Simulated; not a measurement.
## CaO (Lime, Fm-3m): stress along the axis against strain, fitted and tested on a withheld row

System: CaO (Lime, Fm-3m), 1 O and 1 Ca in the cell. From the study “CaO (Lime, Fm-3m): modes against uniaxial strain along [110]”.

Method: DFT PBE, scalar-relativistic, plane waves, PAW; PAW set soft_1. Settings shared by all rows: cutoff 420 eV, 8×8×8 k-mesh. Only the zone centre was solved, so an instability at another wavevector cannot show here.

Stress is positive in compression; energies are extrapolated to zero smearing, and E0 is that at rest; the edges not held and the atoms are relaxed in each cell.

Computed values, one withheld:

| strain (%) | stress along the axis (GPa) |
| --- | --- |
| -4 | 7.92 |
| -3 | ? |
| -2 | 3.79 |
| -1 | 1.85 |
| 0 | -0.01 |
| 1 | -1.77 |
| 2 | -3.46 |
| 3 | -5.06 |
| 4 | -6.58 |

**Question.** What stress along the axis should the row at strain = -3 % hold? Fit a suitable law to the other rows.

**Law.** Hooke's law makes the stress proportional to the strain at first, and higher-order elasticity bends the line, so a cubic is fitted; stress is positive in compression. In symbols, σ = c0 + c1 x + c2 x² + c3 x³, x in %, with stress along the axis in GPa.

**Fit.** Least squares on 8 rows gives c0 = -0.004411, c1 = -1.8116, c2 = 0.042187 and c3 = -5.8480e-5.

| strain (%) | computed | fit | computed − fit |
| --- | --- | --- | --- |
| -4 | 7.92 | 7.921 | -0.001 |
| -2 | 3.79 | 3.788 | 0.002 |
| -1 | 1.85 | 1.849 | 0.001 |
| 0 | -0.01 | -0.004 | -0.006 |
| 1 | -1.77 | -1.774 | 0.004 |
| 2 | -3.46 | -3.459 | -0.001 |
| 3 | -5.06 | -5.061 | 0.001 |
| 4 | -6.58 | -6.580 | 0.000 |

The slope at zero strain gives a Young’s modulus of −100 c1 = 181 GPa along [110].

**Prediction.** At strain = -3 % the law predicts 5.812 GPa. The computed value is 5.82 GPa, 0.008 above the prediction (0.1 % of it). The row lies between fitted rows, so this is an interpolation. The miss is 3.2 times the rms residual of the fit, 0.003.

Measured cost of this study's runs, whether or not they are used above (PBE, CaO, 2 atoms, k-mesh 8×8×8, cutoff 420 eV), all on 4 threads of Arm Neoverse V1, shared host:

| run | runs | wall time |
| --- | --- | --- |
| cell relaxation | 10 | 0.95 to 4.6 s each |
| DFPT phonons | 9 | 5.1 to 7.4 s each |

[Hosts, paths, dates, database ids (printed as entryN), source tags and the programs' standing remarks are cut or masked in the printed files.]
